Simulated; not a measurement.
# MgTl (Pm-3m): vibrational entropy S against temperature, fitted and tested on a withheld row

The database entry behind the starting cell differs from later determinations by our own check (0.1 to 0.3 % short, probably kX units), so it need not match the best structure at ambient conditions.

System: MgTl (Pm-3m), 1 Mg and 1 Tl in the cell. Cell as run: a = 3.622, b = 3.622, c = 3.622 Å, angles 90.0, 90.0, 90.0°, 2 atoms. From the study “Lattice dynamics of MgTl (Pm-3m)”.

Method: DFT PBEsol, scalar-relativistic, plane waves, PAW. Settings shared by all rows: cutoff 420 eV, 12×12×12 k-mesh, 4×4×4 q-mesh, Methfessel-Paxton occupations, smearing width 0.15 eV. The program's warnings: eigensolver not converged. The phonon runs are without spin polarisation, although the cell has an odd electron count. Spin-orbit coupling is left out, which can matter for the heavy elements here. A phonon run warned that its eigensolver left some bands unconverged in a pass. These are harmonic frequencies at zero temperature: anharmonic shifts, linewidths and thermal expansion are left out.

Harmonic thermodynamic functions per atom, from the density of states. Interpolated from a 4×4×4 q mesh.

The table, with one value held back:

| temperature (K) | vibrational entropy S (J/mol-atom/K) |
| --- | --- |
| 0 | 0.00 |
| 50 | 11.42 |
| 100 | 23.46 |
| 200 | 38.94 |
| 300 | 48.68 |
| 400 | 55.72 |
| 500 | 61.23 |
| 600 | 65.74 |
| 700 | 69.57 |
| 800 | 72.88 |
| 900 | 75.81 |
| 1000 | ? |

**Question.** What vibrational entropy S should the row at temperature = 1000 K hold? Fit a suitable law to the other rows.

**Law.** At high temperature the harmonic entropy is S = 3R [ln(T/θ₀) + 1] + b/T², with kθ₀ the geometric mean of ħω, so S − 3R ln T is a straight line in 1/T² (3R = 24.943 J/(mol K), T in K). Only rows from 300 K up are used. In symbols, S − 3R ln T = c0 + c1 (10⁴/T²), with vibrational entropy S in J/mol-atom/K.

**Fit.** Least squares on 7 rows: the means are 0.0413953 for 10⁴/T² and -93.7831 for S − 3R ln T; the sums about the means are Sxx = 0.00744136 and Sxy = 0.0204287. So c1 = Sxy/Sxx = 2.7453 and c0 = -93.7831 − c1 × 0.0413953 = -93.8968.

| temperature (K) | 10⁴/T² | S − 3R ln T | computed | fit | computed − fit |
| --- | --- | --- | --- | --- | --- |
| 300 | 0.11111 | -93.5917 | 48.68 | 48.680 | 0.000 |
| 400 | 0.0625 | -93.7275 | 55.72 | 55.722 | -0.002 |
| 500 | 0.04 | -93.7835 | 61.23 | 61.226 | 0.004 |
| 600 | 0.027778 | -93.8212 | 65.74 | 65.741 | -0.001 |
| 700 | 0.020408 | -93.8362 | 69.57 | 69.565 | 0.005 |
| 800 | 0.015625 | -93.8569 | 72.88 | 72.883 | -0.003 |
| 900 | 0.012346 | -93.8649 | 75.81 | 75.812 | -0.002 |

The intercept is 3R (1 − ln θ₀), so θ₀ = exp(1 − c0/3R) = 117 K, or 81.5 cm⁻¹.

**Prediction.** At temperature = 1000 K, 10⁴/T² = 0.01, the fit gives S − 3R ln T = -93.8693, so the law predicts 78.434 J/mol-atom/K. The computed value is 78.43 J/mol-atom/K, within one unit of its last digit of the prediction. The row lies beyond the fitted rows, so this is an extrapolation.

Measured cost: 4.7 min on 4 threads of Arm Neoverse V2, shared host (DFPT phonons, PBEsol, MgTl, 2 atoms, k-mesh 12×12×12, cutoff 420 eV, q-mesh 4×4×4).

[Hosts, paths, dates, database ids (printed as entryN), source tags and the programs' standing remarks are cut or masked in the printed files.]
